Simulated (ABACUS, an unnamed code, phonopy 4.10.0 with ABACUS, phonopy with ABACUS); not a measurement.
# SnS (F-43m): what a setting does to phonons from forces

Which setting is enough for the force constants of SnS (F-43m)?

Main program and level: ABACUS 3.10.1; DFT LDA, scalar-relativistic, plane waves, PseudoDojo norm-conserving pseudopotentials (first level).

**1. The starting structure**

Symmetry: F-43m, No. 216, cubic system. Conventional cell: a = 6.530 Å, b = 6.530 Å, c = 6.530 Å, α = 90.00°, β = 90.00°, γ = 90.00°. Nearest to Sn lie 4 S at 2.83 Å. S has 4 Sn at 2.83 Å nearest. Farther neighbours and most contacts between anions are not listed.

**2. A probe with smearing**

A cheap run with smearing and empty bands tells whether the crystal has a gap, which sets the smearing width and the k meshes later on.

This step: DFT LDA, scalar-relativistic, plane waves, PAW; PAW set soft_1 (unnamed code).

File input.yaml:

```yaml
crystal:
  lattice:
    - [-3.265142, 0.0, 3.265142]
    - [0.0, 3.265142, 3.265142]
    - [-3.265142, 3.265142, 0.0]
  atoms:
    - { symbol: Sn, position: [0.0, 0.0, 0.0] }
    - { symbol: S, position: [0.75, 0.75, 0.75] }
kpoints:
  mp_grid: { grid: [6, 6, 6] }
hamiltonian:
  xc: lda
  pseudopotentials: { kind: paw, paw: { folder: soft_1 }, xc_functional: pbe }
scf:
  occupations: { method: gaussian, width: 0.1 }
output:
  forces: true
  stress: true
  eigenvalues: true
```

Command:

```sh
dft run input.yaml --threads 2 --pin off --max-ram 5120MiB --backend cpu --events-out ev --progress --plain --runs-dir out
```

Numbers of over 12 decimals in the logs are rounded to 6 here.

Log:

```text
Engine: dft, x86_64-unknown-linux-gnu
Pseudopotentials: kind: paw
Pseudopotential: Sn, paw, valence charge 14, recommended cutoff 420 eV (normal), soft_1/Sn.paw
Pseudopotential: S, paw, valence charge 6, recommended cutoff 420 eV (normal), soft_1/S.paw
Functional definition: SPW92
  exchange = slater_x
  correlation = pw_c
Crystal: 2 atoms, lattice volume = 69.620 Å³
Basis set: ecut = 420 eV, 1363 PW (Γ)
Bands: 14, of which v1, the nominal top of the filled ones, is band 10 counted from 1 (9 counted from 0)
Symmetry: 24 space group operations
Space group: F-43m (ITA 216), of the structure as read, at distance tolerance 4.1e-5 Å
k-points: 16 of 216 (time reversal used)
Non-local potential: Sn, projectors of the file, l = 0: 2, l = 1: 2, l = 2: 2, l = 3: 1
Non-local potential: S, projectors of the file, l = 0: 2, l = 1: 2, l = 2: 1
[...]
E_ewald      = -1321.284484
  E_core_change = 0.578089  (= ΣΔE_core)
  E_smearing   = -0.001083  (= −TS)
  E_closure    = 0.000000  (closes the sum)
  Σ components = -6749.218047   (vs F -6749.218047, Δ=0.00e0)
--- Forces (eV/Å), atoms counted from 1 ---
  atom   1  Sn    -0.00000000    -0.00000000     0.00000000
  atom   2  S      0.00000000     0.00000000     0.00000000
  max |Σ_I F_I| component: 4.81e-16 eV/Å
--- Stress (GPa, compression-positive) ---
       -2.892716       0.000000       0.000000
        0.000000      -2.892716       0.000000
        0.000000       0.000000      -2.892716
  P = ⅓ Tr σ = -2.8927 GPa (-28.927 kbar)
--- Band table (eV; the first three rows and the last of 16) ---
  k-point 0: bands = [... 6 lower, -0.5800, 2.1933, 2.1933, 2.1933, 6.2681, 6.2681, 6.2681, 9.6759]
  k-point 1: bands = [... 6 lower, -1.1886, 2.0528, 2.0528, 2.4578, 6.2058, 6.5132, 6.5132, 10.6492]
  k-point 2: bands = [... 6 lower, -2.1594, 1.8127, 1.8127, 2.5031, 6.8629, 6.8629, 6.9210, 11.0773]
  k-point 15: bands = [... 6 lower, -2.8427, 0.7915, 0.8468, 4.3755, 5.5237, 7.5557, 8.7824, 9.7631]
[key lines of the parts left out:]
SCF converged after 7 iterations
Free energy (F): -6749.218047 eV
Fermi energy:    4.502022 eV
```

Elapsed: 0.85 s, on 2 threads of INTEL XEON PLATINUM 8581C at 2.10GHz (Emerald Rapids), shared host; peak memory 0.35 GiB.

Worked out from the results:

```
pressure          : -2.893 GPa
volume per atom   : 34.81 Å³
gap on the k-mesh : 0.2008 eV
```

A gap of 0.20 eV on this mesh is too small to trust, so smearing is kept; the start stands at -2.9 GPa.

**3. The level's own cell, ABACUS LDA**

A level has its own equilibrium cell, which is sought here. Plane waves with PseudoDojo NC potentials: the basis doesn't move with the atoms and converges with the cutoff.

This step: DFT LDA, scalar-relativistic, plane waves, PseudoDojo norm-conserving pseudopotentials (ABACUS 3.10.1).

File relax.py:

```python
import os
import numpy as np
from ase.io import read, write
import re
import subprocess
from ase.calculators.calculator import Calculator, all_changes
from ase.data import atomic_masses, atomic_numbers
from ase.units import Bohr, GPa
from ase.constraints import FixSymmetry
from ase.optimize import BFGS
from ase.filters import FrechetCellFilter

INPUT = """INPUT_PARAMETERS
calculation scf
basis_type pw
dft_functional lda
ecutwfc 75.0
pseudo_dir ../pseudo
smearing_method fd
smearing_sigma 0.00735
scf_thr 1e-10
scf_nmax 200
mixing_type broyden
mixing_beta 0.5
symmetry 1
cal_force 1
cal_stress 1
"""
KPT = "K_POINTS\n0\nGamma\n8 8 8 0 0 0\n"


class Abacus(Calculator):
    implemented_properties = ['energy', 'free_energy', 'forces', 'stress']

    def calculate(self, atoms=None, properties=None, system_changes=all_changes):
        super().calculate(atoms, properties, system_changes)
        a, d = self.atoms, self.directory
        elements = list(dict.fromkeys(a.symbols))
        stru = 'ATOMIC_SPECIES\n' + ''.join(f'{e} {atomic_masses[atomic_numbers[e]]:.4f} {e}.upf\n' for e in elements)
        stru += f'\nLATTICE_CONSTANT\n{1 / Bohr:.10f}\n\nLATTICE_VECTORS\n' + ''.join('%.10f %.10f %.10f\n' % tuple(v) for v in a.cell)
        stru += '\nATOMIC_POSITIONS\nDirect\n'
        for e in elements:
            x = a.get_scaled_positions(wrap=False)[a.symbols == e]
            stru += f'\n{e}\n0.0\n{len(x)}\n' + ''.join('%.10f %.10f %.10f 1 1 1\n' % tuple(v) for v in x)
        os.makedirs(d, exist_ok=True)
        for name, text in (('INPUT', INPUT), ('KPT', KPT), ('STRU', stru)):
            open(f'{d}/{name}', 'w').write(text)
        subprocess.run('abacus > abacus.out', shell=True, cwd=d, check=True)
        log = open(f'{d}/OUT.ABACUS/running_scf.log').read()
        if 'convergence has not been achieved' in log:
            raise RuntimeError('SCF not converged')
        rows = lambda head, n, k: np.array([l.split()[-3:] for l in log.split(head)[-1].split('\n') if len(l.split()) == k and re.search(r'\d\.\d', l)][:n], float)
        self.results['energy'] = self.results['free_energy'] = float(re.findall(r'!FINAL_ETOT_IS\s+(\S+)', log)[-1])
        self.results['forces'] = rows('TOTAL-FORCE (eV/Angstrom)', len(a), 4)
        if 'TOTAL-STRESS' in log:
            self.results['stress'] = -rows('TOTAL-STRESS (KBAR)', 3, 3).flat[[0, 4, 8, 5, 2, 1]] * 0.1 * GPa


def calculator(label):
    return Abacus(directory=label)

atoms = read('POSCAR')
atoms.set_constraint(FixSymmetry(atoms, symprec=1e-3))
atoms.calc = calculator('relax')
opt = BFGS(FrechetCellFilter(atoms), trajectory='relax.traj')
if not opt.run(fmax=0.002, steps=80):
    raise RuntimeError('relaxation not converged')
print('cell', atoms.cell.cellpar().round(4), 'volume per atom', round(atoms.get_volume() / len(atoms), 4))
```

File POSCAR:

```
Sn S 
 1.0000000000000000
    -3.2651420000000000    0.0000000000000000    3.2651420000000000
     0.0000000000000000    3.2651420000000000    3.2651420000000000
    -3.2651420000000000    3.2651420000000000    0.0000000000000000
 Sn  S  
   1   1
Direct
 -0.0000000000000000  0.0000000000000000 -0.0000000000000000
  0.7500000000000000  0.7500000000000000  0.7500000000000000
```

Command:

```sh
OMP_NUM_THREADS=2 python relax.py
```

Log:

```text
Info: Local MPI proc number: 1,OpenMP thread number: 2,Total thread number: 2,Local thread limit: 80
Info: Local MPI proc number: 1,OpenMP thread number: 2,Total thread number: 2,Local thread limit: 80
Info: Local MPI proc number: 1,OpenMP thread number: 2,Total thread number: 2,Local thread limit: 80
```

Hardware: 2 threads.

The run was cut off at its time limit.

No relaxed cell came of it, so the runs below take the starting cell.

**4. Displaced cells, k mesh 3×3×3**

At the zone centre all cells move alike, so single atoms of the unit cell are moved, by 0.02 Å along the few directions that symmetry leaves unlike. No relaxation ended before, so this is the starting cell.

forces.py, as its differences from relax.py of step 3:

```diff
@@ -8,5 +8,3 @@
 from ase.units import Bohr, GPa
-from ase.constraints import FixSymmetry
-from ase.optimize import BFGS
-from ase.filters import FrechetCellFilter
+from glob import glob
 
@@ -16,3 +14,3 @@
 dft_functional lda
-ecutwfc 75.0
+ecutwfc 64.0
 pseudo_dir ../pseudo
@@ -26,5 +24,5 @@
 cal_force 1
-cal_stress 1
+cal_stress 0
 """
-KPT = "K_POINTS\n0\nGamma\n8 8 8 0 0 0\n"
+KPT = "K_POINTS\n0\nGamma\n3 3 3 0 0 0\n"
 
@@ -61,8 +59,8 @@
 
-atoms = read('POSCAR')
-atoms.set_constraint(FixSymmetry(atoms, symprec=1e-3))
-atoms.calc = calculator('relax')
-opt = BFGS(FrechetCellFilter(atoms), trajectory='relax.traj')
-if not opt.run(fmax=0.002, steps=80):
-    raise RuntimeError('relaxation not converged')
-print('cell', atoms.cell.cellpar().round(4), 'volume per atom', round(atoms.get_volume() / len(atoms), 4))
+forces = []
+for name in sorted(glob('POSCAR-*')):
+    atoms = read(name, format='vasp')
+    atoms.calc = calculator(name.replace('POSCAR', 'disp'))
+    forces.append(atoms.get_forces())
+    print(name, 'energy', round(atoms.get_potential_energy(), 6), 'eV  largest force', round(float(abs(forces[-1]).max()), 5), 'eV/A', flush=True)
+np.save('forces.npy', np.array(forces))
```

POSCAR is that of step 3.

File displace.py:

```python
import phonopy
from phonopy.interface.calculator import read_crystal_structure, write_supercells_with_displacements

cell, info = read_crystal_structure('POSCAR', interface_mode='vasp')
ph = phonopy.Phonopy(cell, supercell_matrix=[1, 1, 1], primitive_matrix='P')
ph.generate_displacements(distance=0.02)
write_supercells_with_displacements('vasp', ph.supercell, ph.supercells_with_displacements)
ph.save('phonopy_disp.yaml')
print(len(ph.supercells_with_displacements), 'displaced supercells of', len(ph.supercell), 'atoms')
```

Command:

```sh
python displace.py
OMP_NUM_THREADS=2 python forces.py
```

Log:

```text
Info: Local MPI proc number: 1,OpenMP thread number: 2,Total thread number: 2,Local thread limit: 80
POSCAR-001 energy -2439.112104 eV  largest force 0.0214 eV/A
Info: Local MPI proc number: 1,OpenMP thread number: 2,Total thread number: 2,Local thread limit: 80
POSCAR-002 energy -2439.112073 eV  largest force 0.02141 eV/A
```

Hardware: 2 threads.

Numbers from this step:

```
net force left over, by displaced cell : 0, 0 eV/Å
```

The largest force component is 0.021 eV/Å.

**5. From forces to phonons, k mesh 3×3×3**

Forces over shifts give the constants, symmetry fills in the rest, and the drift of the forces is removed so that the acoustic modes vanish at Γ.

File phonons.py:

```python
import numpy as np
import phonopy

ph = phonopy.load('phonopy_disp.yaml', produce_fc=False, is_nac=False)
f = np.load('forces.npy')
ph.forces = f - f.mean(axis=1, keepdims=True)
ph.produce_force_constants()
ph.symmetrize_force_constants()
ph.run_qpoints([[0, 0, 0]])
print('THz', np.round(ph.qpoints.frequencies[0], 3))
ph.set_irreps([0, 0, 0], degeneracy_tolerance=0.05)
ph.show_irreps()
```

Command:

```sh
python phonons.py
```

Log:

```text
THz [-0.     0.     0.     3.828  3.828  3.828]

-------------------------------
  Irreducible representations
-------------------------------
q-point: [0. 0. 0.]
Point group: -43m
Point group at q-point: -43m

Original rotation matrices:

     1         2         3         4         5         6
 --------  --------  --------  --------  --------  --------
  1  0  0  -1 -1 -1   0  1  0   0  0  1   0  0  1   1  0  0
  0  1  0   0  0  1   1  0  0  -1 -1 -1  -1 -1 -1   0  1  0
  0  0  1   1  0  0  -1 -1 -1   0  1  0   1  0  0  -1 -1 -1

     7         8         9        10        11        12
 --------  --------  --------  --------  --------  --------
 -1 -1 -1   0  1  0   0  0  1   1  0  0  -1 -1 -1   0  1  0
  0  0  1   1  0  0   0  1  0   0  0  1   1  0  0  -1 -1 -1
  0  1  0   0  0  1  -1 -1 -1   0  1  0   0  0  1   1  0  0

    13        14        15        16        17        18
 --------  --------  --------  --------  --------  --------
  1  0  0  -1 -1 -1   0  1  0   0  0  1  -1 -1 -1   0  1  0
 -1 -1 -1   0  1  0   0  0  1   1  0  0   0  1  0   0  0  1
  0  1  0   0  0  1   1  0  0  -1 -1 -1   1  0  0  -1 -1 -1

    19        20        21        22        23        24
 --------  --------  --------  --------  --------  --------
  0  0  1   1  0  0   0  1  0   0  0  1   1  0  0  -1 -1 -1
  1  0  0  -1 -1 -1  -1 -1 -1   0  1  0   0  0  1   1  0  0
  0  1  0   0  0  1   0  0  1   1  0  0  -1 -1 -1   0  1  0

Transformation matrix:

-0.500  0.000 -0.500
 0.000  0.500  0.500
 0.500  0.500  0.000

Rotation matrices after transformation matrix:

     E        S4        C2        S4        C2        sgd
 --------  --------  --------  --------  --------  --------
  1  0  0   0  1  0  -1  0  0   0 -1  0   1  0  0   0  1  0
  0  1  0  -1  0  0   0 -1  0   1  0  0   0 -1  0   1  0  0
  0  0  1   0  0 -1   0  0  1   0  0 -1   0  0 -1   0  0  1

    C2        sgd       C3        sgd       C3        S4
 --------  --------  --------  --------  --------  --------
 -1  0  0   0 -1  0   0  0  1   0  0 -1   0  0  1   0  0 -1
  0  1  0  -1  0  0   1  0  0   0  1  0  -1  0  0   0 -1  0
  0  0 -1   0  0  1   0  1  0  -1  0  0   0 -1  0   1  0  0

    C3        sgd       C3        S4        C3        S4
 --------  --------  --------  --------  --------  --------
  0  0 -1   0  0  1   0  0 -1   0  0  1   0  1  0  -1  0  0
  1  0  0   0  1  0  -1  0  0   0 -1  0   0  0  1   0  0 -1
  0 -1  0   1  0  0   0  1  0  -1  0  0   1  0  0   0  1  0

    C3        sgd       C3        sgd       C3        S4
 --------  --------  --------  --------  --------  --------
  0 -1  0   1  0  0   0 -1  0   1  0  0   0  1  0  -1  0  0
  0  0  1   0  0 -1   0  0 -1   0  0  1   0  0 -1   0  0  1
 -1  0  0   0 -1  0   1  0  0   0  1  0  -1  0  0   0 -1  0

Character table:

  1 (  -0.000): T2
    ( 3,   0.0) ( 1, 180.0) ( 1, 180.0) ( 1, 180.0) ( 1, 180.0) ( 1,   0.0)
    ( 1, 180.0) ( 1,   0.0) ( 0,   0.0) ( 1,   0.0) ( 0,   0.0) ( 1, 180.0)
    ( 0,   0.0) ( 1,   0.0) ( 0,   0.0) ( 1, 180.0) ( 0,   0.0) ( 1, 180.0)
    ( 0,   0.0) ( 1,   0.0) ( 0,   0.0) ( 1,   0.0) ( 0,   0.0) ( 1, 180.0)

  4 (   3.828): T2
    ( 3,   0.0) ( 1, 180.0) ( 1, 180.0) ( 1, 180.0) ( 1, 180.0) ( 1,   0.0)
    ( 1, 180.0) ( 1,   0.0) ( 0,   0.0) ( 1,   0.0) ( 0,   0.0) ( 1, 180.0)
    ( 0,   0.0) ( 1,   0.0) ( 0,   0.0) ( 1, 180.0) ( 0,   0.0) ( 1, 180.0)
    ( 0,   0.0) ( 1,   0.0) ( 0,   0.0) ( 1,   0.0) ( 0,   0.0) ( 1, 180.0)
```

Numbers from this step:

```
highest optical zone-centre mode (no LO-TO term) : 127.7 cm⁻¹
lowest optical zone-centre mode                  : 127.7 cm⁻¹
```

No LO-TO term; unit eigenvectors of the mass-weighted matrix. The modes at Γ (shares of kinetic energy by element, %):

| mode | frequency (cm⁻¹) | symmetry | Sn % | S % |
| --- | --- | --- | --- | --- |
| 1 | 0.0 | T2 | 79 | 21 |
| 2 | 0.0 | T2 | 79 | 21 |
| 3 | 0.0 | T2 | 79 | 21 |
| 4 | 127.7 | T2 | 21 | 79 |
| 5 | 127.7 | T2 | 21 | 79 |
| 6 | 127.7 | T2 | 21 | 79 |

Displacements in mode 4 (127.7 cm⁻¹), the largest set to 1:
```
Sn1  0.00  0.00 -0.27
S2   0.00  0.00  1.00
```

The lowest optical mode at Γ lies at 128 cm⁻¹.

**6. Displaced cells, k mesh 4×4×4**

Forces are sums over the zone, so the k mesh is scanned at a fixed cell. No relaxation ended before, so this is the starting cell.

Changes to forces.py since step 4:

```diff
@@ -26,3 +26,3 @@
 """
-KPT = "K_POINTS\n0\nGamma\n3 3 3 0 0 0\n"
+KPT = "K_POINTS\n0\nGamma\n4 4 4 0 0 0\n"
```

POSCAR is that of step 4.

displace.py is that of step 4.

Command:

```sh
python displace.py
OMP_NUM_THREADS=2 python forces.py
```

Log:

```text
Info: Local MPI proc number: 1,OpenMP thread number: 2,Total thread number: 2,Local thread limit: 80
POSCAR-001 energy -2439.051828 eV  largest force 0.02968 eV/A
Info: Local MPI proc number: 1,OpenMP thread number: 2,Total thread number: 2,Local thread limit: 80
POSCAR-002 energy -2439.051795 eV  largest force 0.02966 eV/A
```

The largest force component is 0.030 eV/Å.

**7. Force constants by phonopy, k mesh 4×4×4**

phonons.py is that of step 5.

Command:

```sh
python phonons.py
```

Log:

```text
THz [-0.    -0.     0.     4.507  4.507  4.507]

-------------------------------
  Irreducible representations
-------------------------------
q-point: [0. 0. 0.]
Point group: -43m
Point group at q-point: -43m

Original rotation matrices:

     1         2         3         4         5         6
 --------  --------  --------  --------  --------  --------
  1  0  0  -1 -1 -1   0  1  0   0  0  1   0  0  1   1  0  0
  0  1  0   0  0  1   1  0  0  -1 -1 -1  -1 -1 -1   0  1  0
  0  0  1   1  0  0  -1 -1 -1   0  1  0   1  0  0  -1 -1 -1

     7         8         9        10        11        12
 --------  --------  --------  --------  --------  --------
[...]
13        14        15        16        17        18
 --------  --------  --------  --------  --------  --------
[...]
19        20        21        22        23        24
[...]
Transformation matrix:

-0.500  0.000 -0.500
 0.000  0.500  0.500
 0.500  0.500  0.000

Rotation matrices after transformation matrix:

     E        S4        C2        S4        C2        sgd
[...]
C2        sgd       C3        sgd       C3        S4
[...]
C3        sgd       C3        S4        C3        S4
 --------  --------  --------  --------  --------  --------
[...]
C3        sgd       C3        sgd       C3        S4
 --------  --------  --------  --------  --------  --------
[...]
0  0  1   0  0 -1   0  0 -1   0  0  1   0  0 -1   0  0  1
 -1  0  0   0 -1  0   1  0  0   0  1  0  -1  0  0   0 -1  0

Character table:

  1 (  -0.000): T2
    ( 3,   0.0) ( 1, 180.0) ( 1, 180.0) ( 1, 180.0) ( 1, 180.0) ( 1,   0.0)
    ( 1, 180.0) ( 1,   0.0) ( 0,   0.0) ( 1,   0.0) ( 0,   0.0) ( 1, 180.0)
    ( 0,   0.0) ( 1,   0.0) ( 0,   0.0) ( 1, 180.0) ( 0,   0.0) ( 1, 180.0)
[...]
4 (   4.507): T2
[...]
( 0,   0.0) ( 1,   0.0) ( 0,   0.0) ( 1, 180.0) ( 0,   0.0) ( 1, 180.0)
    ( 0,   0.0) ( 1,   0.0) ( 0,   0.0) ( 1,   0.0) ( 0,   0.0) ( 1, 180.0)
```

The highest optical mode goes from 128 cm⁻¹ in the first run to 150 cm⁻¹ in the same cell.

**8. Side by side: ABACUS LDA PseudoDojo 64, k 3x3x3 and ABACUS LDA PseudoDojo 64, k 4x4x4**

Both runs label their modes, so like is set beside like.

Worked out from the results:

```
root-mean-square difference : 22.66 cm⁻¹
largest difference          : 22.66 cm⁻¹
```

Optical modes, paired by symmetry label. Frequencies side by side, by row:

| q (reciprocal lattice) | mode | ABACUS LDA PseudoDojo 64, k 3x3x3 (cm⁻¹) | ABACUS LDA PseudoDojo 64, k 4x4x4 (cm⁻¹) |
| --- | --- | --- | --- |
| 0 0 0 | 4 | 127.7 | 150.3 |
| 0 0 0 | 5 | 127.7 | 150.3 |
| 0 0 0 | 6 | 127.7 | 150.3 |

The largest difference on the solved modes is 22.7 cm⁻¹, 18 % of the first level's highest frequency, on a mode that goes from 128 to 150 cm⁻¹.

**9. Displaced cells, k mesh 6×6×6**

No relaxation ended before, so this is the starting cell.

Changes to forces.py since step 6:

```diff
@@ -26,3 +26,3 @@
 """
-KPT = "K_POINTS\n0\nGamma\n4 4 4 0 0 0\n"
+KPT = "K_POINTS\n0\nGamma\n6 6 6 0 0 0\n"
```

POSCAR is that of step 6.

displace.py is that of step 6.

Command:

```sh
python displace.py
OMP_NUM_THREADS=2 python forces.py
```

Log:

```text
Info: Local MPI proc number: 1,OpenMP thread number: 2,Total thread number: 2,Local thread limit: 80
POSCAR-001 energy -2439.032148 eV  largest force 0.02691 eV/A
Info: Local MPI proc number: 1,OpenMP thread number: 2,Total thread number: 2,Local thread limit: 80
POSCAR-002 energy -2439.032112 eV  largest force 0.02689 eV/A
```

The largest force component is 0.027 eV/Å.

(Part 1 of 2 ends here.)

[Host names and launcher messages were left out of these logs when they were recorded.]

[Logs are printed without paths, hosts, clocks, repeated set-up lines and the standing remarks that a program may print on its own settings, such as how far it seeks lower states.]

[Hosts, paths, dates, database ids (printed as entryN), source tags and the programs' standing remarks are cut or masked in the printed files.]
